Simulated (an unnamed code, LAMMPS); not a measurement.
# Na+ TFSI- in gamma-butyrolactone and tetrahydrofuran at 400 K (107 atoms): a short ab initio trajectory

How do the atoms of Na+ TFSI- in gamma-butyrolactone and tetrahydrofuran at 400 K (107 atoms) move, and what local order do they keep?

Program: the unnamed code. Level of theory: Kohn-Sham DFT, LDA, PAW (set soft_2), plane waves. Results are calculated unless marked as measured.

### Step 1. The starting structure

The cell holds 107 atoms: 2 N, 4 S, 17 O, 28 C, 12 F, 42 H and 2 Na. Its edges and angles: a = 10.908 Å, b = 10.908 Å, c = 10.908 Å, α = 90.0°, β = 90.0°, γ = 90.0°. 3 gamma-butyrolactone, 3 tetrahydrofuran, 2 Na+, 2 TFSI- placed at random, at 1.38 g/cm³; overlaps pushed apart, then 10 ps at 550 K with Joung-Cheatham ions (J. Phys. Chem. B 112, 9020 (2008)); MMFF94 bonds, angles, torsions, charges and radii (Halgren, J. Comput. Chem. 17, 490 (1996)) in harmonic and 12-6 forms; charges of ions scaled by 0.8. Snapshot after 30 ps at 400 K and fixed volume.

What the set-up can't give: The network of contacts between molecules at the start is that of the classical potential that made the cell, and needn't be the one that DFT or experiment would give. The functional has no dispersion term, which matters for the binding between molecules or layers, where LDA binds through overlap of densities alone. The density was typed from a rule of thumb and may lie off the real one at this temperature. The Brillouin zone is sampled at Γ only, in a cell whose shortest periodic width is 11 Å.

### Step 2. How the cell was made

A classical potential makes the cell.

This step: classical MD, Joung-Cheatham ions (J. Phys. Chem. B 112, 9020 (2008)); MMFF94 bonds, angles, torsions, charges and radii (Halgren, J. Comput. Chem. 17, 490 (1996)) in harmonic and 12-6 forms; charges of ions scaled by 0.8 (LAMMPS 22 Jul 2025 - Update 4).

The input, in.lmp:

```
# Na+ TFSI- in gamma-butyrolactone and tetrahydrofuran
units real
atom_style full
boundary p p p
bond_style harmonic
angle_style harmonic
dihedral_style opls
improper_style harmonic
special_bonds lj 0 0 0.5 coul 0 0 0.75
read_data data.lmp
neigh_modify delay 0 every 1 check yes one 4000
comm_modify cutoff 12.0
timestep 0.5
thermo_style custom step time temp pe press density
thermo_modify norm yes
# push overlapping molecules apart
pair_style soft 2.6
pair_coeff * * 0.0
variable a equal ramp(1,60)
fix ad all adapt 1 pair soft a * * v_a
velocity all create 550 297349 mom yes dist gaussian
fix lim all nve/limit 0.03
fix lan all langevin 550 550 50 297350 zero yes
thermo 1000
run 3000 post no
unfix ad
pair_style lj/cut/coul/long 9.0
pair_modify mix arithmetic tail yes
pair_coeff 1 1 0.0721 3.5530   # N
pair_coeff 2 2 0.2681 3.4180   # S
pair_coeff 3 3 0.0763 3.0960   # O
pair_coeff 4 4 0.0678 3.3680   # C
pair_coeff 5 5 0.0801 2.5590   # F
pair_coeff 6 6 0.0763 3.0430   # O
# [... 22 lines left out ...]
compute msd all msd com yes
thermo 7500
fix md all nvt temp 400 400 100
run 30000 post no
print "== T400: mean square displacement over the hold $(c_msd[4]:%.2f) A^2"
unfix md
uncompute msd
write_dump all custom T400.dump id type xs ys zs modify sort id
```

On the command line:

```
$ lmp -in in.lmp -log none -nocite
```

Numbers of over 12 decimals in the logs are rounded to 6 here.

Log:

```text
LAMMPS (22 Jul 2025 - Update 4)
Reading data file ...
  orthogonal box = (0 0 0) to (10.90761 10.90761 10.90761)
  107 atoms
  orthogonal box = (0 0 0) to (10.90761 10.90761 10.90761)
  103 bonds
  191 angles
  231 dihedrals
  3 impropers
WARNING: Bond/angle/dihedral extent > half of periodic box length
   Step          Time           Temp          PotEng         Press         Density
         0   0              550            0.55622712    -7633.3073      1.3830001
      1000   500            502.97992      1.7932737      15377.431      1.3830001
      2000   1000           514.53541      1.8460467      26253.597      1.3830001
      3000   1500           479.26875      1.7857155      12803.302      1.3830001
WARNING: Bond/angle/dihedral extent > half of periodic box length
PPPM initialization ...
  G vector (1/distance) = 0.28898437
  grid = 6 6 6
  estimated relative force accuracy = 3.9263591e-05
WARNING: Bond/angle/dihedral extent > half of periodic box length
   Step          Time           Temp          PotEng         Press         Density
      3000   1500           479.26875      1.6511623      2803.6479      1.3830001
[... 17 lines left out ...]
WARNING: Bond/angle/dihedral extent > half of periodic box length
   Step          Time           Temp          PotEng         Press         Density
      2000   1000           549.44764      1.0771814     -4722.9791      1.3830001
[... 5 lines left out ...]
WARNING: Bond/angle/dihedral extent > half of periodic box length
WARNING: Bond/angle/dihedral extent > half of periodic box length
   Step          Time           Temp          PotEng         Press         Density
[... 4 lines left out ...]
WARNING: Bond/angle/dihedral extent > half of periodic box length
WARNING: Bond/angle/dihedral extent > half of periodic box length
   Step          Time           Temp          PotEng         Press         Density
[... 2 lines left out ...]
     30000   29000          366.6384       0.49840763     5706.1985      1.3830001
     37500   36500          385.91136      0.56433549    -11017.562      1.3830001
     45000   44000          412.84845      0.53773633     231.15655      1.3830001
     47000   46000          414.48978      0.55066347    -9193.3856      1.3830001
WARNING: Bond/angle/dihedral extent > half of periodic box length
== T400: mean square displacement over the hold 8.54 A^2
```

The input also reads data.lmp (atoms, bonds and types; not printed here).

### Step 3. Single point at the start

The forces at the start show how far the geometry lies from a minimum of this functional.

The input, input.yaml:

```yaml
crystal:
  lattice:
    - [10.90761, 0.0, 0.0]
    - [0.0, 10.90761, 0.0]
    - [0.0, 0.0, 10.90761]
  atoms:
    - { symbol: "N", position: [0.16402, 0.95627, 0.9238] }
    - { symbol: S, position: [0.11204, 0.84393, 0.00239] }
    - { symbol: O, position: [0.17687, 0.72827, 0.99595] }
    - { symbol: O, position: [0.98374, 0.8218, 0.97455] }
    - { symbol: C, position: [0.12318, 0.91058, 0.16245] }
    - { symbol: F, position: [0.23178, 0.89527, 0.22145] }
    - { symbol: F, position: [0.03018, 0.87355, 0.23452] }
    - { symbol: F, position: [0.09944, 0.03723, 0.15727] }
    - { symbol: S, position: [0.30517, 0.96843, 0.94647] }
    - { symbol: O, position: [0.34451, 0.98688, 0.07198] }
    - { symbol: O, position: [0.37871, 0.87435, 0.88325] }
    - { symbol: C, position: [0.34219, 0.10662, 0.86382] }
    - { symbol: F, position: [0.34932, 0.20284, 0.94473] }
    - { symbol: F, position: [0.45802, 0.10524, 0.80242] }
    - { symbol: F, position: [0.25764, 0.13619, 0.77554] }
    - { symbol: "N", position: [0.19442, 0.17097, 0.55184] }
    - { symbol: S, position: [0.26021, 0.199, 0.42598] }
    - { symbol: O, position: [0.20316, 0.29953, 0.36229] }
    - { symbol: O, position: [0.30325, 0.0996, 0.35566] }
    - { symbol: C, position: [0.39765, 0.26317, 0.49238] }
    - { symbol: F, position: [0.36996, 0.32802, 0.60237] }
    - { symbol: F, position: [0.45445, 0.34201, 0.41366] }
    - { symbol: F, position: [0.48465, 0.17785, 0.51687] }
    - { symbol: S, position: [0.07304, 0.09729, 0.5319] }
    - { symbol: O, position: [0.97766, 0.11651, 0.62609] }
    - { symbol: O, position: [0.02253, 0.09956, 0.4112] }
    - { symbol: C, position: [0.12906, 0.94141, 0.54946] }
    - { symbol: F, position: [0.03176, 0.86629, 0.58045] }
    - { symbol: F, position: [0.19273, 0.89439, 0.44483] }
    - { symbol: F, position: [0.21409, 0.92514, 0.64028] }
    - { symbol: C, position: [0.58611, 0.57902, 0.01294] }
    - { symbol: C, position: [0.44754, 0.56026, 0.01408] }
    - { symbol: C, position: [0.40963, 0.58779, 0.13559] }
    - { symbol: O, position: [0.49533, 0.67241, 0.18432] }
    - { symbol: C, position: [0.58562, 0.69521, 0.09376] }
    - { symbol: H, position: [0.63421, 0.49868, 0.0491] }
    - { symbol: H, position: [0.6131, 0.59695, 0.92393] }
    - { symbol: H, position: [0.41176, 0.46821, 0.98567] }
    - { symbol: H, position: [0.4121, 0.62597, 0.94232] }
    - { symbol: H, position: [0.40994, 0.51217, 0.2006] }
    - { symbol: H, position: [0.31832, 0.62604, 0.1301] }
    - { symbol: H, position: [0.68362, 0.71513, 0.12493] }
    - { symbol: H, position: [0.55759, 0.77609, 0.04042] }
    - { symbol: C, position: [0.77988, 0.55838, 0.43748] }
    - { symbol: C, position: [0.84153, 0.60732, 0.32805] }
    - { symbol: C, position: [0.95183, 0.52865, 0.32305] }
    - { symbol: O, position: [0.91159, 0.41183, 0.35342] }
    - { symbol: C, position: [0.80686, 0.42221, 0.42985] }
    - { symbol: H, position: [0.80668, 0.59943, 0.5176] }
    - { symbol: H, position: [0.67538, 0.5814, 0.44067] }
    - { symbol: H, position: [0.86324, 0.71017, 0.33468] }
    - { symbol: H, position: [0.7838, 0.59128, 0.24318] }
    - { symbol: H, position: [0.02501, 0.5497, 0.39546] }
    - { symbol: H, position: [0.99955, 0.53001, 0.23225] }
    - { symbol: H, position: [0.83004, 0.37102, 0.50956] }
    - { symbol: H, position: [0.72487, 0.37344, 0.38846] }
    - { symbol: C, position: [0.63262, 0.04252, 0.0983] }
    - { symbol: C, position: [0.57684, 0.16936, 0.1361] }
    - { symbol: C, position: [0.68913, 0.24636, 0.12952] }
    - { symbol: O, position: [0.79848, 0.17236, 0.1734] }
    - { symbol: C, position: [0.75787, 0.0402, 0.16297] }
    - { symbol: H, position: [0.57934, 0.96104, 0.1142] }
    - { symbol: H, position: [0.63835, 0.04572, 0.00338] }
    - { symbol: H, position: [0.5539, 0.16196, 0.23497] }
    - { symbol: H, position: [0.49068, 0.20248, 0.10186] }
    - { symbol: H, position: [0.67774, 0.31916, 0.19128] }
    - { symbol: H, position: [0.69703, 0.26848, 0.02903] }
    - { symbol: H, position: [0.73783, 0.00345, 0.25463] }
    - { symbol: H, position: [0.82242, 0.97644, 0.11741] }
    - { symbol: O, position: [0.54289, 0.5866, 0.64318] }
    - { symbol: C, position: [0.44405, 0.60834, 0.58997] }
    - { symbol: C, position: [0.32466, 0.63884, 0.65165] }
    - { symbol: C, position: [0.24508, 0.62024, 0.54192] }
    - { symbol: C, position: [0.3222, 0.65049, 0.42874] }
    - { symbol: O, position: [0.4401, 0.61422, 0.46699] }
    - { symbol: H, position: [0.29539, 0.56906, 0.7175] }
    - { symbol: H, position: [0.32623, 0.73458, 0.68867] }
    - { symbol: H, position: [0.16145, 0.67058, 0.54572] }
    [... 23 atom lines left out ...]
    - { symbol: H, position: [0.70179, 0.78796, 0.70664] }
    - { symbol: H, position: [0.76506, 0.92653, 0.74834] }
    - { symbol: H, position: [0.81791, 0.9812, 0.53636] }
    - { symbol: H, position: [0.86315, 0.81934, 0.56984] }
    - { symbol: Na, position: [0.42431, 0.87656, 0.26177] }
    - { symbol: Na, position: [0.99027, 0.2467, 0.26086] }
kpoints:
  mp_grid: { grid: [1, 1, 1] }
hamiltonian:
  xc: lda
scf:
  occupations: { method: fixed }
output:
  forces: true
```

On the command line:

```
$ dft run input.yaml --threads 4 --pin off --max-ram 8192MiB --backend cpu --events-out ev --progress --plain --runs-dir out
```

Log:

```text
Engine: dft, aarch64-unknown-linux-gnu
Pseudopotentials: kind: paw
Pseudopotential: N, paw, valence charge 5, recommended cutoff 420 eV (normal), N.paw
Pseudopotential: S, paw, valence charge 6, recommended cutoff 420 eV (normal), S.paw
Pseudopotential: O, paw, valence charge 6, recommended cutoff 420 eV (normal), O.paw
Pseudopotential: C, paw, valence charge 4, recommended cutoff 420 eV (normal), C.paw
Pseudopotential: F, paw, valence charge 7, recommended cutoff 420 eV (normal), F.paw
Pseudopotential: H, paw, valence charge 1, recommended cutoff 420 eV (normal), H.paw
Pseudopotential: Na, paw, valence charge 9, recommended cutoff 420 eV (normal), Na.paw
Functional definition: SPW92
  exchange = slater_x
  correlation = pw_c
Crystal: 107 atoms, lattice volume = 1297.743 Å³
Basis set: ecut = 420 eV, 25413 PW (Γ)
Bands: 303, of which v1, the nominal top of the filled ones, is band 196 counted from 1 (195 counted from 0)
Symmetry: 1 space group operations
Space group: P1 (ITA 1), of the structure as read, at distance tolerance 1.1e-4 Å
k-points: 1
Non-local potential: N, projectors of the file, l = 0: 2, l = 1: 2, l = 2: 1
Non-local potential: S, projectors of the file, l = 0: 2, l = 1: 2, l = 2: 2
Non-local potential: O, projectors of the file, l = 0: 2, l = 1: 2, l = 2: 1
Non-local potential: C, projectors of the file, l = 0: 2, l = 1: 2, l = 2: 1
Non-local potential: F, projectors of the file, l = 0: 2, l = 1: 2, l = 2: 1
Non-local potential: H, projectors of the file, l = 0: 2, l = 1: 1
Non-local potential: Na, projectors of the file, l = 0: 3, l = 1: 2, l = 2: 1
PAW form: soft (Blöchl's): semilocal exchange-correlation on the pseudo side does not see the compensation charge
PAW frozen core: N, regenerated for the run's functional, and the local potential with it (the file was generated under x = pbe(κ = 0.804, μ = 0.219515), c = pbe(β = 0.066725))
PAW frozen core: S, regenerated for the run's functional, and the local potential with it (the file was generated under x = pbe(κ = 0.804, μ = 0.219515), c = pbe(β = 0.066725))
PAW frozen core: O, regenerated for the run's functional, and the local potential with it (the file was generated under x = pbe(κ = 0.804, μ = 0.219515), c = pbe(β = 0.066725))
PAW frozen core: C, regenerated for the run's functional, and the local potential with it (the file was generated under x = pbe(κ = 0.804, μ = 0.219515), c = pbe(β = 0.066725))
PAW frozen core: F, regenerated for the run's functional, and the local potential with it (the file was generated under x = pbe(κ = 0.804, μ = 0.219515), c = pbe(β = 0.066725))
PAW frozen core: Na, regenerated for the run's functional, and the local potential with it (the file was generated under x = pbe(κ = 0.804, μ = 0.219515), c = pbe(β = 0.066725))
PAW one-centre angular grid: N, 110 points (default); XC on 64 Gauss nodes
PAW one-centre angular grid: S, 110 points (default); XC on 64 Gauss nodes
PAW one-centre angular grid: O, 110 points (default); XC on 64 Gauss nodes
PAW one-centre angular grid: C, 110 points (default); XC on 64 Gauss nodes
PAW one-centre angular grid: F, 110 points (default); XC on 64 Gauss nodes
PAW one-centre angular grid: H, 110 points (default); XC on 64 Gauss nodes
PAW one-centre angular grid: Na, 110 points (default); XC on 64 Gauss nodes
Initial density: superposition of atomic densities (neutral atoms: chi_scale 0, normalization atom), corrected by the library's trained network
Initial wavefunctions: pseudopotential atomic-orbital guess
Functional: x = slater, c = lda
SCF iter   1: F=—  HF=-33562.926683 eV  |F-HF|=—  |Δ(HF+E_count)|=         —  Δρ=1.06e-2  dr2=1.41e0  ethr=1.77e-3  ⟨swp⟩=4.0  Hψ=1009  notcnv=0  defer=103
preconditioner: auto → Resta (q_TF=auto, 2.235 Å⁻¹)  ε∞=2.5  [insulator: Δε(μ)=4.428 eV  Ē_g=16.312 eV  n_scr=250 (ndim 8)  ℏωp=19.9 eV  f_vac=0.306  ε∞_Penn≈2.5]
SCF iter   2: F=—  HF=-33562.493844 eV  |F-HF|=—  |Δ(HF+E_count)|=   4.33e-1  Δρ=4.20e-3  dr2=2.85e-1  ethr=3.59e-4  ⟨swp⟩=2.0  Hψ=431  notcnv=0  defer=103
SCF iter   3: F=—  HF=-33562.418718 eV  |F-HF|=—  |Δ(HF+E_count)|=   7.51e-2  Δρ=2.21e-3  dr2=9.27e-2  ethr=7.26e-5  ⟨swp⟩=2.0  Hψ=384  notcnv=0  defer=56
automatic band count: iteration 3 solves 254 bands in place of 303: the levels show a gap, and the empty bands left out lie too high to hold charge; the band table lists the bands solved (type scf.n_extra_bands for more)
SCF iter   4: F=—  HF=-33562.389551 eV  |F-HF|=—  |Δ(HF+E_count)|=   2.92e-2  Δρ=9.15e-4  dr2=1.67e-2  ethr=2.37e-5  ⟨swp⟩=2.0  Hψ=433  notcnv=0  defer=56
SCF iter   5: F=—  HF=-33562.385102 eV  |F-HF|=—  |Δ(HF+E_count)|=   4.45e-3  Δρ=5.11e-4  dr2=3.63e-3  ethr=4.27e-6  ⟨swp⟩=2.0  Hψ=372  notcnv=0  defer=56
SCF iter   6: F=—  HF=-33562.384384 eV  |F-HF|=—  |Δ(HF+E_count)|=   7.18e-4  Δρ=2.07e-4  dr2=6.04e-4  ethr=9.25e-7  ⟨swp⟩=2.0  Hψ=398  notcnv=0  defer=56
SCF iter   7: F=—  HF=-33562.384342 eV  |F-HF|=—  |Δ(HF+E_count)|=   4.20e-5  Δρ=9.22e-5  dr2=1.07e-4  ethr=1.54e-7  ⟨swp⟩=2.0  Hψ=377  notcnv=0  defer=54
SCF iter   8: F=—  HF=-33562.384348 eV  |F-HF|=—  |Δ(HF+E_count)|=   5.40e-6  Δρ=3.16e-5  dr2=1.29e-5  ethr=2.74e-8  ⟨swp⟩=2.0  Hψ=377  notcnv=0  defer=52
SCF iter   9: F=—  HF=-33562.382634 eV  |F-HF|=—  |Δ(HF+E_count)|=   1.71e-3  Δρ=1.24e-5  dr2=2.11e-6  ethr=3.29e-9  ⟨swp⟩=2.0  Hψ=428  notcnv=0  defer=52
SCF iter  10: F=—  HF=-33562.382636 eV  |F-HF|=—  |Δ(HF+E_count)|=   1.61e-6  Δρ=7.01e-6  dr2=6.15e-7  ethr=5.37e-10  ⟨swp⟩=2.0  Hψ=378  notcnv=0  defer=52
SCF iter  11: F=-33562.382636 eV  HF=-33562.382636 eV  |F-HF|=6.22e-8  |Δ(HF+E_count)|=   2.22e-7  Δρ=1.97e-6  dr2=5.95e-8  ethr=2.55e-11  ⟨swp⟩=3.0  Hψ=941  notcnv=0
SCF 1 converged in 11 iterations: F = -33562.382636 eV  dr2 = 5.95e-8
  greatest PAW one-centre occupation: 0.999 electrons in one spin orbital (limit 2), on the Na atom at site 106 (counted from 0), in its partial waves of l = 0
SCF converged after 11 iterations
Free energy (F): -33562.382636 eV
Harris-Foulkes:  -33562.382636 eV  (|F-HF|=6.22e-8)
Internal energy: -33562.382636 eV  (E = F + TS)
E sigma→0 (E₀):  -33562.382636 eV
Fermi energy:    -0.401681 eV
--- Per-component energies (eV) ---
  E_band       = -3832.841610
  E_kinetic    = 9505.340339
  E_local      = -42501.256408  (includes V_loc(G=0)·N_el)
  E_nonlocal   = 3050.547996
  E_hartree    = 16717.230280
  E_xc         = -4423.685406
  E_vxc        = -5504.270605  (∫ρ·V_xc dr)
  E_paw        = -10347.669075  (= ΣΔE_a)
  E_vpaw       = -1817.674916  (= ΣTr[D̂ρ^β])
  E_aug_tail   = 0.011686  (compensation charges beyond the density's cutoff)
  E_ewald      = -5568.722703
  E_core_change = 5.820654  (= ΣΔE_core)
  E_smearing   = -0.000000  (= −TS)
  E_closure    = -0.000000  (closes the sum)
  Σ components = -33562.382636   (vs F -33562.382636, Δ=0.00e0)
--- Forces (eV/Å), atoms counted from 1 ---
  atom   1  N     -0.18313303    -0.48645206     0.65000769
  atom   2  S     -1.74264456    -1.55295781    -1.20701429
  atom   3  O      0.97108854     0.94260376     0.76254409
  atom   4  O      0.56364458     1.44612447     0.69516793
  atom   5  C     -1.31260413     2.50758992     1.70665152
  atom   6  F     -2.18863531    -0.64638147    -0.33097360
  atom   7  F      1.13156305    -0.78516608    -0.64464069
  atom   8  F      0.99977073    -1.93241324    -0.47022743
  atom   9  S      2.87567262    -2.74693293    -0.98019934
  atom  10  O      0.09333227     0.70025701    -0.57244857
  atom  11  O     -0.89458011     1.23650635     0.36954357
  atom  12  C      0.77967311     3.57535997    -2.12411795
  atom  13  F     -0.18183947    -1.35002827    -1.16496783
  atom  14  F     -2.60767641    -0.47477586     1.67321230
[...]
atom 106  Na     0.24030601     0.00690484    -0.09840658
  atom 107  Na     0.05314949    -0.07949859    -0.30049548
  max |Σ_I F_I| component: 3.61e-4 eV/Å
```

Elapsed: 9.8 s, on 4 threads of Arm Neoverse V1, shared host; peak memory 1.3 GiB; 37 s of CPU time.

Read from the output:

```
free energy            : -33562.3826 eV
free energy per atom   : -313.6671 eV/atom
SCF cycles             : 11
r.m.s. force component : 1.191 eV/Å
longest force          : 4.252 eV/Å
Fermi energy           : -0.4017 eV
```

The r.m.s. force component of 1.2 eV/Å sets the starting point.

Neighbours are counted within 1.34 Å (H-C), 1.85 Å (C-C), 1.73 Å (C-O), 1.62 Å (C-F), 2.21 Å (C-S), 1.88 Å (O-S), 2.83 Å (O-Na), 2.61 Å (F-Na), 1.98 Å (S-N).

Length of the force by element and coordination:

| element | coordination | atoms | mean length of the force (eV/Å) | spread | least | most |
| --- | --- | --- | --- | --- | --- | --- |
| C | all | 28 | 2.61 | 0.861 | 1.38 | 4.25 |
| C | 3 | 3 | 2.79 | 1.04 | 1.91 | 4.25 |
| C | 4 | 25 | 2.59 | 0.834 | 1.38 | 4.23 |
| F | all | 12 | 2.27 | 0.588 | 1.52 | 3.27 |
| F | 1 | 11 | 2.27 | 0.614 | 1.52 | 3.27 |
| F | 2 | 1 | 2.31 | 0 | 2.31 | 2.31 |
| H | all | 42 | 1.19 | 0.723 | 0.224 | 3.16 |
| N | all | 2 | 0.881 | 0.0489 | 0.832 | 0.930 |
| Na | all | 2 | 0.288 | 0.0278 | 0.260 | 0.315 |
| Na | 4 | 1 | 0.260 | 0 | 0.260 | 0.260 |
| Na | 5 | 1 | 0.315 | 0 | 0.315 | 0.315 |
| O | all | 17 | 1.63 | 0.722 | 0.298 | 2.82 |
| O | 1 | 6 | 2.02 | 0.496 | 1.55 | 2.72 |
| O | 2 | 8 | 1.23 | 0.682 | 0.298 | 2.43 |
| O | 3 | 3 | 1.92 | 0.642 | 1.36 | 2.82 |
| S | all | 4 | 3.09 | 0.759 | 2.14 | 4.10 |

(Part 1 of 4 ends here.)

[Logs are printed without paths, hosts, clocks, repeated set-up lines and the standing remarks that a program may print on its own settings, such as how far it seeks lower states.]

[Hosts, paths, dates, database ids (printed as entryN), source tags and the programs' standing remarks are cut or masked in the printed files.]

[The MMFF94 radii named for the starting cell were scaled by 0.96; in molecules described by MMFF94, hydrogen bound to N, O or S took a small fixed 12-6 site in their place.]
